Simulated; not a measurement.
# Ni_Al (0) in a 96-atom cell of Al3GaN4 (Pm), part 2 of 2

One charge state (0) of a substitutional impurity in Al3GaN4 (Pm), run in a cell of 96 host atoms with 1 Al taken out and 1 Ni put in.

Plane-wave PAW DFT, PBEsol; relaxation and single points of a defect supercell.

So far: The structure; Relaxation, PBEsol.

## (3) Levels and charges at this geometry

Level of this step: plane-wave PAW DFT, PBEsol; single point of a neutral defect supercell on the structure relaxed with PBEsol.

Defect states can disperse in a cell of this size, so the energy is taken again at a 2×2×2 shifted mesh, on the relaxed structure. This run also reports how far each state near the gap is spread, and the spin density at the nuclei.

The sampling is now a 2×2×2 shifted mesh.

File q0_M1.point/input.yaml:

```yaml
crystal:
  checkpoint: "../q0_M1.relax.run"
  host: checkpoint
basis:
  ecutwfc: 420
  xc_grid: 2
hamiltonian:
  xc: pbesol
kpoints:
  mp_grid: { grid: [2, 2, 2], shift: [0.5, 0.5, 0.5] }
magnetization:
  spin_polarized: true
  initial_magnetization: 1
  spin_locking: { lock_magnetization: hard }
scf:
  occupations: { method: fermi_dirac, width: 0.01 }
  max_iter: 80
output:
  forces: true
  eigenvalues: true
  charged_corrections:
    epsilon: [4.99, 4.79, 4.8]
    static_epsilon: [9.98, 8.63, 8.67]
    defect_position: [0.50046, 0.5, 0.417403]
  eigenstates: { localisation: true }
  populations: true
  efg: {}
  band_densities: [{ bands: [v1, v1] }, { bands: [c1, c1] }]
  write_density: true
  write_potential: true
  volumetric_format: npy
checkpoint:
  read: "../q0_M1.relax.run"
  write: "../q0_M1.point.run"
  compress: false
  write_wavefunctions: false
  write_every: 100000
```

Command:

```
$ dft run input.yaml --threads 4 --pin off --max-ram 14131MiB --backend cpu --events-out ev --progress --plain --runs-dir out
```

Numbers of over 12 decimals in the logs are rounded to 6 here.

The log of the run:

```text
[...]
crystal.checkpoint: the structure is that of <dir>, a `relax` run, at its step 7: its result, under pbesol at a charge of 0 e; 96 atoms read, 1 with a starting moment; crystal.structure_sha256 for this input is
[...]
Crystal: 96 atoms, lattice volume = 1026.364 Å³
Basis set: ecut = 420 eV, 20007 PW (Γ), exchange–correlation on 144×128×150 points (8 copies of the dense FFT grid, shifted against one another)
Bands: 356, of which v1, the nominal top of the filled ones, is band 260 counted from 1 (259 counted from 0)
Symmetry: 1 space group operations
[...]
k-points: 4 of 8 (time reversal used)
[...]
Stability of the state it starts from, as read at its close in the collinear treatment: not read negative (Ritz values of 1 − χ₀K, real part plus size of imaginary part, from 0.16 to 0.64, by its mixing steps under no symmetry); [...]
Starting moments: Σ|m| = 1 μB on 1 of 96 sites; this step starts from the density that it was given
[...]
iter 1 solved again at ethr=9.83e-8 eV; its pass at ethr=3.10e-3 eV (dr2=5.10e-4 eV) is discarded
[...]
SCF iter  10: F=-87363.020666 eV  HF=-87363.020666 eV  |F-HF|=3.01e-8  |Δ(HF+E_count)|=   2.79e-8  Δρ=1.37e-6 (↑7.89e-7 ↓1.37e-6)  dr2=3.40e-8  dr2_m=2.75e-9  M=1.000 μB ∫|m|=1.958 μB  ethr=1.93e-11  ⟨swp⟩=5.5  Hψ=15090  notcnv=0
SCF 1 converged in 10 iterations: F = -87363.020666 eV  dr2 = 3.40e-8
[...]
SCF converged after 10 iterations
[...]
Magnetization: 1.0000 μB (260.0000 up, 259.0000 down)
Absolute magnetization: 2.0909 μB (∫|ρ↑−ρ↓|, with the PAW one-centre terms)
[...]
Per-site moments (μB) at R_I (Å): [(-5.017157611244366e-6, 0.775501), (9.735495334131246e-5, 0.781668), (1.9870325876657755e-6, 0.781991), [... 93 left out ...]
Free energy (F): -87363.020666 eV
[...]
Internal energy: -87363.020666 eV  (E = F + TS)
E sigma→0 (E₀):  -87363.020666 eV
Fermi energy:    8.736311 (↑ 8.678485, ↓ 8.857760) eV
[...]
--- Forces (eV/Å), atoms counted from 1 ---
  atom   1  Al    -0.00109083     0.00282336     0.00231853
  atom   2  Al    -0.00220512    -0.00212667     0.00174237
  [... 20 atoms left out ...]
  atom  23  N     -0.01059843     0.00312355    -0.00008516
  [... 1 atom left out ...]
  atom  25  Al    -0.00278137     0.00139786    -0.00333238
  [... 10 atoms left out ...]
  atom  36  Ga    -0.00340748     0.00312770     0.00321475
  [... 29 atoms left out ...]
  atom  66  Ni     0.00259145     0.00159208     0.00478742
  [... 1 atom left out ...]
  atom  68  Ga     0.00184923     0.00290225    -0.00015427
  atom  69  N      0.01056272    -0.00344020     0.00171744
  [... 3 atoms left out ...]
  atom  73  Al    -0.00071308     0.00154784    -0.00007099
  [... 4 atoms left out ...]
  atom  78  N      0.00705124    -0.00480144    -0.00634044
  [... 5 atoms left out ...]
  atom  84  Ga     0.00125778     0.00542696     0.00059124
  atom  85  N      0.00083572    -0.00660203     0.00492041
  [... 11 atoms left out ...]
  max |Σ_I F_I| component: 1.41e-4 eV/Å
--- PAW observables at the nuclei: V_zz in 10²¹ V/m², potentials from the cell's mean, atoms counted from 1 ---
  [... 44 lines on atoms farther from the defect left out ...]
  atom  23  N  V_zz =    -2.283455   η = 0.9335   by run symmetry: allowed
            electrostatic potential = -516.094558 V   contact ρ = 1404.146787 e/Å³   contact ρ_s (e/Å³): all electrons +0.363649, valence +0.490152
  [... 2 lines on atoms farther from the defect left out ...]
  atom  25  Al V_zz =    +0.562830   η = 0.9503   by run symmetry: allowed
[...]
atom  36  Ga V_zz =    +1.646093   η = 0.4352   by run symmetry: allowed
[...]
atom  66  Ni V_zz =    +1.887807   η = 0.8698   by run symmetry: allowed
[...]
atom  68  Ga V_zz =    +1.538804   η = 0.4366   by run symmetry: allowed
[...]
atom  69  N  V_zz =    +2.752095   η = 0.7262   by run symmetry: allowed
[...]
atom  73  Al V_zz =    +0.500350   η = 0.2926   by run symmetry: allowed
[...]
atom  78  N  V_zz =    +2.387497   η = 0.0869   by run symmetry: allowed
[...]
atom  84  Ga V_zz =    +1.177505   η = 0.5345   by run symmetry: allowed
[...]
atom  85  N  V_zz =    -2.163175   η = 0.9154   by run symmetry: allowed
[...]
--- Band table (eV; the first three rows and the last of 8) ---
[...]
[... further k-points left out ...]
--- Löwdin populations: 96 sites ---
  site symbol       q [e]    m [muB]
     0     Al      1.9143     0.0000
     1     Al      1.9128     0.0002
  [... 20 atoms left out ...]
    22      N      5.7972     0.1636
  [... 1 atom left out ...]
    24     Al      1.9299    -0.0009
  [... 10 atoms left out ...]
    35     Ga     12.2926    -0.0012
  [... 29 atoms left out ...]
    65     Ni     16.8662     0.5767
  [... 1 atom left out ...]
    67     Ga     12.2948     0.0036
    68      N      5.8733    -0.2200
  [... 3 atoms left out ...]
    72     Al      1.9310     0.0040
  [... 4 atoms left out ...]
    77      N      5.9606     0.1957
  [... 5 atoms left out ...]
    83     Ga     12.2945     0.0016
    84      N      5.8872     0.2020
  [... 11 atoms left out ...]
  spilling = 0.005457 (of n_electrons = 519.000000)
--- Band densities, each state counted as filled ---
  window                                       electrons  max residual (eV)  cut levels
  bands: [v1, v1]                    1.000000 + 1.000000             7.7e-5           0
  bands: [c1, c1]                    1.000000 + 1.000000             8.9e-5           0
```

Elapsed: 2.5 min, on 4 threads of Intel Xeon 6975P-C (Granite Rapids), shared host; peak memory 7.1 GiB; 9.7 min of CPU time.

Under PBEsol at a 2×2×2 shifted mesh the largest force component on this structure is 0.01 eV/Å.

From eigenstates.tsv, first k-point; energies on the run's zero. The participation number counts the atoms that a state is spread over, of 96; bands count from 0.

```csv
spin,band,energy (eV),occupation,participation,largest share on,share
down,253,7.383,1.00,54.6,N39,0.03
down,254,7.536,1.00,56.7,N95,0.03
down,255,7.546,1.00,47.3,N79,0.05
down,256,7.907,1.00,3.0,Ni66,0.57
down,257,7.955,1.00,3.1,Ni66,0.55
down,258,8.546,1.00,4.0,Ni66,0.45
down,259,9.168,0.00,3.1,Ni66,0.53
down,260,9.293,0.00,3.1,Ni66,0.54
down,261,12.018,0.00,85.0,N71,0.02
down,262,12.515,0.00,86.0,Al18,0.02
down,263,12.789,0.00,86.4,Ga12,0.02
up,254,7.517,1.00,51.6,N63,0.04
up,255,7.537,1.00,50.1,N95,0.04
up,256,7.670,1.00,4.6,Ni66,0.45
up,257,7.724,1.00,5.1,Ni66,0.43
up,258,8.312,1.00,5.2,Ni66,0.37
up,259,8.428,1.00,4.8,Ni66,0.40
up,260,8.921,0.00,3.6,Ni66,0.48
up,261,12.011,0.00,85.1,N71,0.02
up,262,12.511,0.00,86.0,Al18,0.02
up,263,12.785,0.00,86.6,Ga12,0.02
up,264,12.942,0.00,90.9,Al3,0.02
```

Under PBEsol at the first k-point of a 2×2×2 shifted mesh, the highest filled state is spin down, spread over 4 of 96 atoms, and the lowest empty one, 0.38 eV above it, is spin up, spread over 4 of 96 atoms.

Löwdin populations of the atoms near the centre, and their excess over far atoms of the same element, which can also hold differences between inequivalent host sites (the log counts sites from 0):

```csv
atom,distance from the centre (Å),electrons,excess
Ni66,0.01,16.866,-
N23,1.92,5.797,-0.135
N85,1.94,5.887,-0.045
N69,1.94,5.873,-0.059
N78,1.95,5.961,0.029
Ga68,3.09,12.295,0.015
Al25,3.10,1.930,0.013
Al73,3.10,1.931,0.014
```

The largest moments in the atoms' spheres: Ni66 0.58, N69 -0.12, N85 0.12, N78 0.11, N23 0.09, N21 0.01 μB.

Isotropic hyperfine couplings from the contact spin densities (Fermi contact term with core polarisation, no dipolar part), the largest:

| atom | isotope | distance from the centre (Å) | contact spin density (e/Å³) | A (MHz) |
| --- | --- | --- | --- | --- |
| Ni66 | 61Ni | 0.01 | -0.771 | 45.7 |
| Ga68 | 69Ga | 3.09 | 0.268 | 42.7 |
| Al82 | 27Al | 3.13 | -0.126 | -21.8 |
| N69 | 14N | 1.94 | -0.443 | -21.2 |
| Ga20 | 69Ga | 3.12 | -0.130 | -20.7 |
| Al91 | 27Al | 3.12 | -0.119 | -20.6 |
| Al50 | 27Al | 3.14 | 0.109 | 18.9 |
| N85 | 14N | 1.94 | 0.384 | 18.4 |
| Al67 | 27Al | 3.15 | 0.103 | 17.9 |
| N23 | 14N | 1.92 | 0.364 | 17.4 |

Spin density in the ac plane at fractional y = 0.500, through the centre, with atoms of Al and N and Ni within 0.45 Å of it.

Ten even steps from '0' (0.0 e/Å³) to '9' (1.6 e/Å³), each cell a mean:
```
0000000000000000000000000000
0000000000000000000000000000
0000000000000000000000000000
0000000000000000000000000000
0000000000000000000000000000
0000000000000000000000000000
0000000000000000000000000000
0000000000000000000000000000
0000000000000000000000000000
0000000000000000000000000000
0000000000000001000000000000
0000000000000000000000000000
0000000000000030000000000000
0000000001001694000000000000
0000000000000451000000000000
0000000000000110000000000000
0000000000000000000000000000
0000000000000000000000000000
0000000000000000000000000000
0000000000000000000000000000
0000000000000000000000000000
0000000000000000000000000000
0000000000000000000000000000
0000000000000000000000000000
```
Columns run along a (10.1 Å), rows up along c (10.8 Å). Atoms in or near the plane, at fractional coordinates: Al at (0.25, 0.08), Al at (0.00, 0.42), N at (0.06, 0.08), N at (0.31, 0.42), Al at (0.25, 0.58), Al at (0.00, 0.92), N at (0.06, 0.58), N at (0.31, 0.92), Al at (0.75, 0.08), Ni at (0.50, 0.42), N at (0.56, 0.08), N at (0.81, 0.42), Al at (0.75, 0.58), Al at (0.50, 0.92) and more.

Electrostatic potential energy in the ac plane at fractional y = 0.500, through the centre, with atoms of Al and N and Ni within 0.45 Å of it. With pseudopotentials it is smooth inside the atoms' cores, unlike the true potential.

Ten even steps from '_' (-48 eV) to '@' (12 eV), each cell a mean:
```
****%%@@@@@@@@##++++%%%%##******%%@@@@@@@@%%++++%%%%##**
%%####%%@@@@@@++____==%%**%%%%####%%@@@@@@++____==##**%%
##**##@@@@@@@@**::::**%%**####**##@@@@@@@@**::::**%%**##
####%%@@@@@@@@@@%%%%@@@@%%######%%@@@@@@@@@@%%%%@@@@%%##
@@@@@@@@@@@@@@@@@@@@@@@@@@@@@@@@@@@@@@@@@@@@@@@@@@@@@@@@
@@@@@@@@@@@@@@@@@@@@@@@@@@@@@@@@@@@@@@@@@@@@@@@@@@@@@@@@
@@@@@@@@@@@@@@@@@@@@@@@@@@@@@@@@@@@@@@@@@@@@@@@@@@@@@@@@
@@@@@@@@@@@@%%%%%%@@@@@@@@@@@@@@@@@@@@@@%%%%%%@@@@@@@@@@
%%++++%%@@##******%%@@@@@@@@%%++==%%%%##******%%@@@@@@@@
++____==%%**%%%%####%%@@@@@@++____==##**%%%%####%%@@@@@@
**..::**%%**########@@@@@@@@**::::**%%####%%**##@@@@@@@@
%%##%%@@@@%%######%%@@@@@@%%%%%%%%@@@@%%######%%@@@@@@%%
####%%@@@@@@@@##++++%%@@**--::==%%@@@@@@@@%%++++%%%%##**
%%####%%@@@@@@==____++%%--______**@@@@@@@@++____==##**%%
##**##@@@@@@@@**::::**%%==____..**@@@@@@@@##::::**%%####
####%%@@@@@@@@@@%%%%@@@@%%**++##@@@@@@@@@@@@%%%%@@@@%%##
@@@@@@@@@@@@@@@@@@@@@@@@@@@@@@@@@@@@@@@@@@@@@@@@@@@@@@@@
@@@@@@@@@@@@@@@@@@@@@@@@@@@@@@@@@@@@@@@@@@@@@@@@@@@@@@@@
@@@@@@@@@@@@@@@@@@@@@@@@@@@@@@@@@@@@@@@@@@@@@@@@@@@@@@@@
@@@@@@@@@@@@%%%%%%@@@@@@@@@@@@@@@@@@@@@@%%%%%%@@@@@@@@@@
%%++**%%@@##******%%@@@@@@@@%%****%%%%##******%%@@@@@@@@
==____++%%**%%%%####%%@@@@@@++____++%%**%%%%####%%@@@@@@
**..::**%%**########@@@@@@@@**....**%%**####**##@@@@@@@@
%%##%%@@@@%%######%%@@@@@@%%%%##%%@@@@%%######%%@@@@@@%%
```
Columns run along a (10.1 Å; values clipped at the 3rd and 97th percentile), rows up along c (10.8 Å). Atoms in or near the plane, at fractional coordinates: Al at (0.25, 0.08), Al at (0.00, 0.42), N at (0.06, 0.08), N at (0.31, 0.42), Al at (0.25, 0.58), Al at (0.00, 0.92), N at (0.06, 0.58), N at (0.31, 0.92), Al at (0.75, 0.08), Ni at (0.50, 0.42), N at (0.56, 0.08), N at (0.81, 0.42), Al at (0.75, 0.58), Al at (0.50, 0.92) and more.

Valence density in the ac plane at fractional y = 0.500, through the centre, with atoms of Al and N and Ni within 0.45 Å of it. It is the smooth field of the valence electrons, not physical close to the nuclei.

Values in e/Å³, 13 rows by 16 columns, each cell a mean:
```
 0  0  0  0  2  2  1  0  0  0  0  0  2  2  1  0
 0  0  0  0  1  2  1  0  0  0  0  0  1  2  1  0
 0  0  0  0  0  0  0  0  0  0  0  0  0  0  0  0
 0  0  0  0  0  0  0  0  0  0  0  0  0  0  0  0
 1  1  0  0  0  0  0  0  1  1  0  0  0  0  0  0
 2  3  1  0  0  0  0  0  2  3  1  0  0  0  0  0
 1  1  0  0  1  1  0  2  2  1  0  0  1  1  0  0
 0  0  0  0  2  3  1 12 22  1  0  0  2  3  1  0
 0  0  0  0  1  1  0  1  1  0  0  0  1  1  0  0
 0  0  0  0  0  0  0  0  0  0  0  0  0  0  0  0
 0  0  0  0  0  0  0  0  0  0  0  0  0  0  0  0
 2  3  1  0  0  0  0  0  2  3  1  0  0  0  0  0
 1  2  0  0  0  0  0  0  1  2  0  0  0  0  0  0
```
Columns run along a (10.1 Å), rows up along c (10.8 Å). Atoms in or near the plane, at fractional coordinates: Al at (0.25, 0.08), Al at (0.00, 0.42), N at (0.06, 0.08), N at (0.31, 0.42), Al at (0.25, 0.58), Al at (0.00, 0.92), N at (0.06, 0.58), N at (0.31, 0.92), Al at (0.75, 0.08), Ni at (0.50, 0.42), N at (0.56, 0.08), N at (0.81, 0.42), Al at (0.75, 0.58), Al at (0.50, 0.92) and more.

## (4) Results

```json
{
 "charge": "0",
 "total moment": "1.00 μB, locked in the input",
 "energy over the lowest state of this charge, uncorrected": "0.43 eV",
 "energy gained in the first finished relaxation of this state as set up": "2.63 eV, from the randomly displaced start",
 "largest displacement from the ideal sites": "0.05 Å",
 "neighbours of Ni66": "N 1.92, N 1.94, N 1.94, N 1.95, Ga 3.09, Al 3.09, Al 3.10, Ga 3.10, Al 3.11, Ga 3.11, Al 3.12, Ga 3.12, Al 3.13, Al 3.13 Å",
 "move of Ni66 off its site": "0.01 Å",
 "highest filled state at the first k-point": "spin down, spread over 4 of 96 atoms",
 "lowest empty state at the first k-point": "0.38 eV above it, spin up, spread over 4 of 96 atoms",
 "largest moment in an atom's sphere": "0.58 μB on Ni66",
 "largest contact hyperfine coupling": "46 MHz (61Ni, Ni66)"
}
```

In words: At charge 0 the cell relaxes by 2.63 eV from its start (a figure that depends in part on that start) in its first finished relaxation; after the last one (PBEsol) atoms stand up to 0.05 Å from the ideal sites; at the first k-point the highest filled state is spread over 4 of 96 atoms and the lowest empty one lies 0.38 eV above it. place-levels (PBEsol) holds charge 0 at 3 μB (lowest) and 1 μB (0.43 eV over the lowest), and puts (+1/0) at 0.24 eV and (0/−1) at 1.91 eV above the valence top, with a gap of 3.48 eV. Another run of this charge, with another spin or start, lies 0.43 eV lower under PBEsol at a 2×2×2 shifted mesh, so this is not the ground state. The energy fell by 2.628 eV from the randomly displaced start; against the sites as typed, N78 ends farthest off, by 0.05 Å, once the mean shift is taken out. Limits: PBEsol makes the gap too small and tends to spread out bound carriers.

[Logs are printed without paths, hosts, clocks, repeated set-up lines and the standing remarks that a program may print on its own settings, such as how far it seeks lower states.]

[Hosts, paths, dates, database ids (printed as entryN), source tags and the programs' standing remarks are cut or masked in the printed files.]

[A defect's name tells the site on which it was built; relaxed atoms can leave that site.]

[For some hosts the program warned that the k-mesh of the response run may be too coarse for force constants and the static dielectric constant; such warnings are not shown here.]
